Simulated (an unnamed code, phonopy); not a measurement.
Entries from a set of simulations; values are calculated unless marked as measured.

```json
{"subject": "SrO (Fm-3m): a volume series of phonon spectra", "lattice_ang": [[-0.0, 2.5321, 2.5321], [2.5321, -0.0, 2.5321], [2.5321, 2.5321, -0.0]], "atoms": [["Sr", 0.5, 0.5, 0.5], ["O", 0.0, 1.0, 1.0]], "method": "DFT LDA, scalar-relativistic, plane waves, PAW", "program": "unnamed code and phonopy 4.10.0", "settings_of_one_run": "cutoff 420 eV, 8×8×8 k-mesh, fixed occupations, 4×4×4 q-mesh", "cost": "14 runs, 4.7 min in all on 4 threads of Arm Neoverse V1, shared host (the runs of this entry)", "notes": "The database entry behind the starting cell differs from later determinations by our own check (about 0.5 % short).", "results": {"volume_expansion_coefficient_at_300_k": "37.9 1e-6/K", "isothermal_bulk_modulus_at_300_k": "96.21 GPa", "c_p_at_300_k": "22.84 J/mol-atom/K", "grueneisen_parameter_at_300_k": "1.611", "mean_mode_grueneisen_parameter_at_300_k": "1.55"}}
```

[Logs are printed without paths, hosts, clocks, repeated set-up lines and the standing remarks that a program may print on its own settings, such as how far it seeks lower states.]

[Hosts, paths, dates, database ids (printed as entryN), source tags and the programs' standing remarks are cut or masked in the printed files.]

[A step with changed settings may run another functional than the one named; its input shows which.]
